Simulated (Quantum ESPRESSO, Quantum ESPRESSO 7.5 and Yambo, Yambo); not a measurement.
**Quasiparticle gap of TlBr (Pm-3m) in Yambo**

How does a plane-wave GW calculation on TlBr (Pm-3m) run from the first input to the gap?

Method: PBE and many-body steps on it, plane waves, in Quantum ESPRESSO 7.5 and Yambo 5.3.0.

### 1. The starting structure

The structure is cubic, space group Pm-3m (No. 221). Conventional cell: a = 3.980 Å, b = 3.980 Å, c = 3.980 Å, α = 90.00°, β = 90.00°, γ = 90.00°. Tl has 8 Br at 3.45 Å nearest. Br has 8 Tl at 3.45 Å nearest. Farther neighbours and most contacts between anions are not listed.

As a file:

```cif
data_structure
_symmetry_space_group_name_H-M 'Pm-3m'
_symmetry_Int_Tables_number 221
_cell_length_a 3.9800
_cell_length_b 3.9800
_cell_length_c 3.9800
_cell_angle_alpha 90.000
_cell_angle_beta 90.000
_cell_angle_gamma 90.000
_cell_volume 63.04
loop_
_atom_site_label
_atom_site_type_symbol
_atom_site_symmetry_multiplicity
_atom_site_Wyckoff_symbol
_atom_site_fract_x
_atom_site_fract_y
_atom_site_fract_z
_atom_site_occupancy
Tl1 Tl 1 a 0.00000 0.00000 0.00000 1
Br1 Br 1 b 0.50000 0.50000 0.50000 1
```

The cell and positions come from the Crystallography Open Database and are kept as given unless a step says otherwise. Spin-orbit coupling is left out unless a step names it.

### 2. Ground state

This step: Quantum ESPRESSO 7.5; DFT, PBE, plane waves, norm-conserving pseudopotentials.

The ground-state density comes first.

File pw.in:

```
&control
  calculation = 'scf'
  prefix = 'x'
  outdir = 'o'
  pseudo_dir = 'pseudo'
/
&system
  ibrav = 0
  nat = 2
  ntyp = 2
  ecutwfc = 76.0
  nbnd = 24
  force_symmorphic = .true.
/
&electrons
  conv_thr = 1e-10
  electron_maxstep = 80
  mixing_beta = 0.5
/
ATOMIC_SPECIES
  Tl 204.38 Tl.upf
  Br 79.904 Br.upf
CELL_PARAMETERS angstrom
  3.9800000000 0.0000000000 0.0000000000
  0.0000000000 3.9800000000 0.0000000000
  0.0000000000 0.0000000000 3.9800000000
ATOMIC_POSITIONS crystal
  Tl 0.0000000000 0.0000000000 0.0000000000
  Br 0.5000000000 0.5000000000 0.5000000000
K_POINTS automatic
  6 6 6 0 0 0
```

The run is started by

```console
> OMP_NUM_THREADS=1 mpirun -n 4 pw.x -nk 4 -in pw.in > pw.out
```

The log of the run:

```text
Program PWSCF v.7.5 starts

     This program is part of the open-source Quantum ESPRESSO suite
     for quantum simulation of materials; please cite
         "P. Giannozzi et al., J. Phys.:Condens. Matter 21 395502 (2009);
         "P. Giannozzi et al., J. Phys.:Condens. Matter 29 465901 (2017);
         "P. Giannozzi et al., J. Chem. Phys. 152 154105 (2020);
     in publications or presentations arising from this work. More details at
     Message from routine setup:
     using ibrav=0 with symmetry is DISCOURAGED, use correct ibrav instead

     G-vector sticks info

     bravais-lattice index     =            0
     lattice parameter (alat)  =       7.5211  a.u.
     unit-cell volume          =     425.4473 (a.u.)^3
     number of atoms/cell      =            2
     number of atomic types    =            2
     number of electrons       =        38.00
     number of Kohn-Sham states=           24
     kinetic-energy cutoff     =      76.0000  Ry
     charge density cutoff     =     304.0000  Ry
     scf convergence threshold =      1.0E-10
     mixing beta               =       0.5000
     number of iterations used =            8  plain     mixing
     Exchange-correlation= PBE
                           (   1   4   3   4   0   0   0)

     celldm(1)=   7.521110  celldm(2)=   0.000000  celldm(3)=   0.000000
     celldm(4)=   0.000000  celldm(5)=   0.000000  celldm(6)=   0.000000

     crystal axes: (cart. coord. in units of alat)
               a(1) = (   1.000000   0.000000   0.000000 )
               a(2) = (   0.000000   1.000000   0.000000 )
               a(3) = (   0.000000   0.000000   1.000000 )

     reciprocal axes: (cart. coord. in units 2 pi/alat)
               b(1) = (  1.000000  0.000000  0.000000 )
               b(2) = (  0.000000  1.000000  0.000000 )
               b(3) = (  0.000000  0.000000  1.000000 )
     Pseudo is Norm-conserving + core correction, Zval = 21.0
     Generated using ONCVPSP code by D. R. Hamann
     Using radial grid of 2026 points,  7 beta functions with:
     Pseudo is Norm-conserving + core correction, Zval = 17.0
     Generated using ONCVPSP code by D. R. Hamann
     Using radial grid of 1098 points,  6 beta functions with:
     Tl               21.00   204.38000     Tl( 1.00)
     Br               17.00    79.90400     Br( 1.00)

     48 Sym. Ops., with inversion, found

   Cartesian axes

     site n.     atom                  positions (alat units)
         1        Tl     tau(   1) = (   0.0000000   0.0000000   0.0000000  )
         2        Br     tau(   2) = (   0.5000000   0.5000000   0.5000000  )

     number of k points=    20
                       cart. coord. in units 2pi/alat
        k(    1) = (   0.0000000   0.0000000   0.0000000), wk =   0.0092593
        k(    2) = (   0.0000000   0.0000000   0.1666667), wk =   0.0555556
        k(    3) = (   0.0000000   0.0000000   0.3333333), wk =   0.0555556
        k(    4) = (   0.0000000   0.0000000  -0.5000000), wk =   0.0277778
        k(    5) = (   0.0000000   0.1666667   0.1666667), wk =   0.1111111
        k(    6) = (   0.0000000   0.1666667   0.3333333), wk =   0.2222222
        k(    7) = (   0.0000000   0.1666667  -0.5000000), wk =   0.1111111
        k(    8) = (   0.0000000   0.3333333   0.3333333), wk =   0.1111111
        k(    9) = (   0.0000000   0.3333333  -0.5000000), wk =   0.1111111
        k(   10) = (   0.0000000  -0.5000000  -0.5000000), wk =   0.0277778
     [... 8 further rows ...]
        k(   19) = (   0.3333333  -0.5000000  -0.5000000), wk =   0.0555556
        k(   20) = (  -0.5000000  -0.5000000  -0.5000000), wk =   0.0092593

     Dense  grid:    38089 G-vectors     FFT dimensions: (  45,  45,  45)

     Initial potential from superposition of free atoms

     starting charge      37.9950, renormalised to      38.0000
     Starting wfcs are   22 randomized atomic wfcs +    2 random wfcs

     per-process dynamical memory:    33.1 Mb

     Self-consistent Calculation

     iteration #  1     ecut=    76.00 Ry     beta= 0.50

     Threshold (ethr) on eigenvalues was too large:
     Diagonalizing with lowered threshold

     total energy              =    -652.97522549 Ry
     estimated scf accuracy    <       0.05541468 Ry

     iteration #  2     ecut=    76.00 Ry     beta= 0.50

     total energy              =    -652.98900958 Ry
     estimated scf accuracy    <       0.00389630 Ry

     iteration #  3     ecut=    76.00 Ry     beta= 0.50

     total energy              =    -652.98954180 Ry
     estimated scf accuracy    <       0.00048605 Ry

     iteration #  4     ecut=    76.00 Ry     beta= 0.50

     total energy              =    -652.98960026 Ry
     estimated scf accuracy    <       0.00001841 Ry

     iteration #  5     ecut=    76.00 Ry     beta= 0.50

     total energy              =    -652.98960396 Ry
     estimated scf accuracy    <       0.00000608 Ry

     iteration #  6     ecut=    76.00 Ry     beta= 0.50

     total energy              =    -652.98960467 Ry
     estimated scf accuracy    <       0.00000283 Ry

     iteration #  7     ecut=    76.00 Ry     beta= 0.50

     total energy              =    -652.98960529 Ry
     estimated scf accuracy    <       0.00000016 Ry

     iteration #  8     ecut=    76.00 Ry     beta= 0.50

     total energy              =    -652.98960531 Ry
     estimated scf accuracy    <          5.9E-10 Ry

     iteration #  9     ecut=    76.00 Ry     beta= 0.50

     End of self-consistent calculation

          k = 0.0000 0.0000 0.0000 (  4729 PWs)   bands (ev):

  -117.9294 -63.0348 -63.0348 -63.0348 -51.9405 -51.9405 -51.9405 -51.9402
   -51.9402  -6.2062  -2.5774  -2.5774  -2.4015  -2.4015  -2.4015   2.8811
     6.2296   6.2296   6.2296  14.5495  14.5495  14.7602  14.7602  14.7602

          k = 0.0000 0.0000 0.1667 (  4773 PWs)   bands (ev):

  -117.9295 -63.0349 -63.0348 -63.0348 -51.9405 -51.9405 -51.9405 -51.9402
   -51.9402  -6.1500  -2.5748  -2.5445  -2.4167  -2.4167  -2.4001   2.6523
     6.3442   6.3442   6.3873  12.7392  14.3884  14.3884  14.7214  16.0518

          k = 0.0000 0.0000 0.3333 (  4769 PWs)   bands (ev):

  -117.9295 -63.0350 -63.0348 -63.0348 -51.9405 -51.9405 -51.9405 -51.9402
   -51.9401  -6.0320  -2.5697  -2.4810  -2.4467  -2.4467  -2.3974   2.2095
     6.5925   6.5925   6.9390  10.5793  13.6595  13.6595  15.1843  18.3902

          k = 0.0000 0.0000-0.5000 (  4748 PWs)   bands (ev):

     [... further k-points ...]

     highest occupied, lowest unoccupied level (ev):     7.5293    9.3938

!    total energy              =    -652.98960531 Ry
     estimated scf accuracy    <          6.0E-11 Ry

     The total energy is the sum of the following terms:
     one-electron contribution =    -372.40856520 Ry
     hartree contribution      =     184.27710542 Ry
     xc contribution           =    -113.33962619 Ry
     ewald contribution        =    -351.51851935 Ry

     convergence has been achieved in   9 iterations

     XML data file, charge density, pseudopotentials, collected wavefunctions

=------------------------------------------------------------------------------=
   JOB DONE.
=------------------------------------------------------------------------------=
```

Elapsed: 8.1 s, on 4 MPI ranks of Arm Neoverse V2, shared host; peak memory 0.31 GiB.

Numbers from this step:

```yaml
total_energy: -8884.3762 eV
gap: 1.864 eV
k_of_the_valence_top: 0, 0, -0.5
k_of_the_conduction_bottom: 0, 0, -0.5
least_direct_gap: 1.864 eV
```

The gap is direct, at (0.000, 0.000, -0.500).

### 3. Bands along the symmetry lines

The cheap functional maps the bands first; the places of the edges decide which points the dearer methods must see.

File pw.in:

```
&control
  calculation = 'bands'
  prefix = 'x'
  outdir = 'o'
  pseudo_dir = 'pseudo'
/
&system
  ibrav = 0
  nat = 2
  ntyp = 2
  ecutwfc = 76.0
  nbnd = 25
  force_symmorphic = .true.
/
&electrons
  conv_thr = 1e-9
  electron_maxstep = 80
  diago_full_acc = .true.
  diago_thr_init = 5e-6
/
ATOMIC_SPECIES
  Tl 204.38 Tl.upf
  Br 79.904 Br.upf
CELL_PARAMETERS angstrom
  3.9800000000 0.0000000000 0.0000000000
  0.0000000000 3.9800000000 0.0000000000
  0.0000000000 0.0000000000 3.9800000000
ATOMIC_POSITIONS crystal
  Tl 0.0000000000 0.0000000000 0.0000000000
  Br 0.5000000000 0.5000000000 0.5000000000
K_POINTS crystal
  50
  0.00000000 0.00000000 0.00000000 1
  0.00000000 0.06250000 0.00000000 1
  0.00000000 0.12500000 0.00000000 1
  0.00000000 0.18750000 0.00000000 1
  0.00000000 0.25000000 0.00000000 1
  0.00000000 0.31250000 0.00000000 1
  0.00000000 0.37500000 0.00000000 1
  0.00000000 0.43750000 0.00000000 1
  0.00000000 0.50000000 0.00000000 1
  0.06250000 0.50000000 0.00000000 1
  0.12500000 0.50000000 0.00000000 1
  0.18750000 0.50000000 0.00000000 1
  0.25000000 0.50000000 0.00000000 1
  0.31250000 0.50000000 0.00000000 1
  0.37500000 0.50000000 0.00000000 1
  0.43750000 0.50000000 0.00000000 1
  0.50000000 0.50000000 0.00000000 1
  0.43750000 0.43750000 0.00000000 1
  0.37500000 0.37500000 0.00000000 1
  0.31250000 0.31250000 0.00000000 1
  0.25000000 0.25000000 0.00000000 1
  0.18750000 0.18750000 0.00000000 1
  0.12500000 0.12500000 0.00000000 1
  0.06250000 0.06250000 0.00000000 1
  0.00000000 0.00000000 0.00000000 1
  0.06250000 0.06250000 0.06250000 1
  0.12500000 0.12500000 0.12500000 1
  0.18750000 0.18750000 0.18750000 1
  0.25000000 0.25000000 0.25000000 1
  0.31250000 0.31250000 0.31250000 1
  0.37500000 0.37500000 0.37500000 1
  0.43750000 0.43750000 0.43750000 1
  0.50000000 0.50000000 0.50000000 1
  0.43750000 0.50000000 0.43750000 1
  0.37500000 0.50000000 0.37500000 1
  0.31250000 0.50000000 0.31250000 1
  0.25000000 0.50000000 0.25000000 1
  0.18750000 0.50000000 0.18750000 1
  0.12500000 0.50000000 0.12500000 1
  0.06250000 0.50000000 0.06250000 1
  0.00000000 0.50000000 0.00000000 1
  0.50000000 0.50000000 0.50000000 1
  0.50000000 0.50000000 0.43750000 1
  0.50000000 0.50000000 0.37500000 1
  0.50000000 0.50000000 0.31250000 1
  0.50000000 0.50000000 0.25000000 1
  0.50000000 0.50000000 0.18750000 1
  0.50000000 0.50000000 0.12500000 1
  0.50000000 0.50000000 0.06250000 1
  0.50000000 0.50000000 0.00000000 1
```

The log of the run:

```text
[banner, memory and clock lines left out]
Program PWSCF v.7.5 starts

     Atomic positions and unit cell read from directory:
     o/x.save/

     Message from routine setup:
     using ibrav=0 with symmetry is DISCOURAGED, use correct ibrav instead

     G-vector sticks info

     bravais-lattice index     =            0
     lattice parameter (alat)  =       7.5211  a.u.
     unit-cell volume          =     425.4473 (a.u.)^3
     number of atoms/cell      =            2
     number of atomic types    =            2
     number of electrons       =        38.00
     number of Kohn-Sham states=           25
     kinetic-energy cutoff     =      76.0000  Ry
     charge density cutoff     =     304.0000  Ry
     Exchange-correlation= PBE
                           (   1   4   3   4   0   0   0)

     celldm(1)=   7.521110  celldm(2)=   0.000000  celldm(3)=   0.000000
     celldm(4)=   0.000000  celldm(5)=   0.000000  celldm(6)=   0.000000

     crystal axes: (cart. coord. in units of alat)
               a(1) = (   1.000000   0.000000   0.000000 )
               a(2) = (   0.000000   1.000000   0.000000 )
               a(3) = (   0.000000   0.000000   1.000000 )

     reciprocal axes: (cart. coord. in units 2 pi/alat)
               b(1) = (  1.000000  0.000000  0.000000 )
               b(2) = (  0.000000  1.000000  0.000000 )
               b(3) = (  0.000000  0.000000  1.000000 )
     Pseudo is Norm-conserving + core correction, Zval = 21.0
     Generated using ONCVPSP code by D. R. Hamann
     Using radial grid of 2026 points,  7 beta functions with:
     Pseudo is Norm-conserving + core correction, Zval = 17.0
     Generated using ONCVPSP code by D. R. Hamann
     Using radial grid of 1098 points,  6 beta functions with:
     Tl               21.00   204.38000     Tl( 1.00)
     Br               17.00    79.90400     Br( 1.00)

     48 Sym. Ops., with inversion, found

   Cartesian axes

     site n.     atom                  positions (alat units)
         1        Tl     tau(   1) = (   0.0000000   0.0000000   0.0000000  )
         2        Br     tau(   2) = (   0.5000000   0.5000000   0.5000000  )

     number of k points=    50
                       cart. coord. in units 2pi/alat
        k(    1) = (   0.0000000   0.0000000   0.0000000), wk =   0.0400000
        k(    2) = (   0.0000000   0.0625000   0.0000000), wk =   0.0400000
        k(    3) = (   0.0000000   0.1250000   0.0000000), wk =   0.0400000
[...]
[... 38 further rows ...]
        k(   49) = (   0.5000000   0.5000000   0.0625000), wk =   0.0400000
        k(   50) = (   0.5000000   0.5000000   0.0000000), wk =   0.0400000

     Dense  grid:    38089 G-vectors     FFT dimensions: (  45,  45,  45)

     The potential is recalculated from file :
     o/x.save/charge-density

     Starting wfcs are   22 randomized atomic wfcs +    3 random wfcs

     Band Structure Calculation

     End of band structure calculation

          k = 0.0000 0.0000 0.0000 (  4729 PWs)   bands (ev):

  -117.9295 -63.0349 -63.0349 -63.0349 -51.9404 -51.9404 -51.9404 -51.9401
   -51.9401  -6.2062  -2.5775  -2.5775  -2.4016  -2.4016  -2.4016   2.8811
     6.2297   6.2297   6.2297  14.5495  14.5495  14.7602  14.7602  14.7602
    18.6878

          k = 0.0000 0.0625 0.0000 (  4773 PWs)   bands (ev):

[...]
18.9479

          k = 0.0000 0.1250 0.0000 (  4793 PWs)   bands (ev):

[...]
19.5717

[...]
k = 0.5000 0.5000 0.0625 (  4748 PWs)   bands (ev):

[...]
18.1731

          k = 0.5000 0.5000 0.0000 (  4780 PWs)   bands (ev):

[...]
-51.9400  -5.8569  -2.5049  -2.4448  -2.4448  -2.4054  -2.3498   3.7820
     4.6048   4.6048   6.8125  12.4037  12.4037  14.9207  15.2301  17.8771
    18.0509

     XML data file, pseudopotentials, collected wavefunctions
```

Elapsed: 5.2 s, on 4 MPI ranks; peak memory 0.26 GiB; 21 s of CPU time.

This step gave:

```
gap                        : 1.864 eV
k of the valence top       : 0, 0.5, 0
k of the conduction bottom : 0, 0.5, 0
least direct gap           : 1.864 eV
```

The gap is 1.864 eV, as in the run before at this level.

Electronic bands along the path, in eV, zero at the top of the highest filled band:

```tsv
point	band 16	band 17	band 18	band 19	band 20	band 21	band 22	band 23
Γ	-4.65	-1.30	-1.30	-1.30	7.02	7.02	7.23	7.23
halfway	-5.10	-1.06	-1.06	-0.92	4.08	6.49	6.49	7.40
X	-5.53	-0.80	-0.80	0.00	1.86	5.77	5.77	8.02
halfway	-5.00	-2.09	-1.12	-0.76	3.40	5.12	6.40	8.68
M	-3.75	-2.92	-2.92	-0.72	4.87	4.87	7.39	7.70
halfway	-4.98	-2.18	-0.92	-0.37	3.63	5.45	6.50	8.65
Γ	-4.65	-1.30	-1.30	-1.30	7.02	7.02	7.23	7.23
halfway	-4.73	-1.84	-1.84	-0.57	4.46	4.46	4.92	9.99
R	-2.75	-1.92	-1.92	-1.92	2.15	2.15	2.15	12.81
halfway	-4.47	-2.06	-1.43	-1.39	3.49	3.65	5.83	9.77
X	-5.53	-0.80	-0.80	0.00	1.86	5.77	5.77	8.02
jump to R	-2.75	-1.92	-1.92	-1.92	2.15	2.15	2.15	12.81
halfway	-3.34	-2.49	-2.49	-1.38	3.42	3.42	4.13	9.71
M	-3.75	-2.92	-2.92	-0.72	4.87	4.87	7.39	7.70
```

The electronic bands as a text plot (rows in eV, shown from -8.0 to 7.2 only):

```
    6.9 |+++         +  +++   +++++                             +
    6.3 |+  +++    ++      +++ +++ +++               ++++      +
    5.6 | +    ++++         ++++                    +   ++
    5.0 |  +       +++++++++         ++++++           ++      + +
    4.4 |   +        +  ++    +         ++        ++ +       + +
    3.7 |                 ++++            +++    +  +         +
    3.1 |    +     ++                      ++    +++ +++    ++
    2.5 |     +   +                          +  ++      + ++
    1.8 |      +++                            ++         +
    1.2 |
    0.6 |
   -0.1 |      ****         **        **                **
   -0.7 |   ********************     *  **           *****     **
   -1.3 |****     * *     *   ********    *       ******    ***
   -2.0 |          ***      ***       ****************    **
   -2.6 |            ** ****                  ***         * *****
   -3.2 |              *                     *   *         ****
   -3.9 |             ****                 **     **           **
   -4.5 |**          *    *     *****   ***         *
   -5.1 |  ****   ***      *****     ***             ***
   -5.8 |      ***                                      **
   -6.4 |
   -7.0 |
   -7.7 |
         Γ      X      M          Γ            R        X|R     M
```

(Part 1 of 3 ends here.)

[Paths, hosts, dates, memory and timing lines, banners, echoed tables and standing remarks are left out of the program output.]

[Logs are printed without paths, hosts, clocks, repeated set-up lines and the standing remarks that a program may print on its own settings, such as how far it seeks lower states.]

[Runs of the session that timed out or met a known fault of the program may be left out.]

[Hosts, paths, dates, database ids (printed as entryN), source tags and the programs' standing remarks are cut or masked in the printed files.]
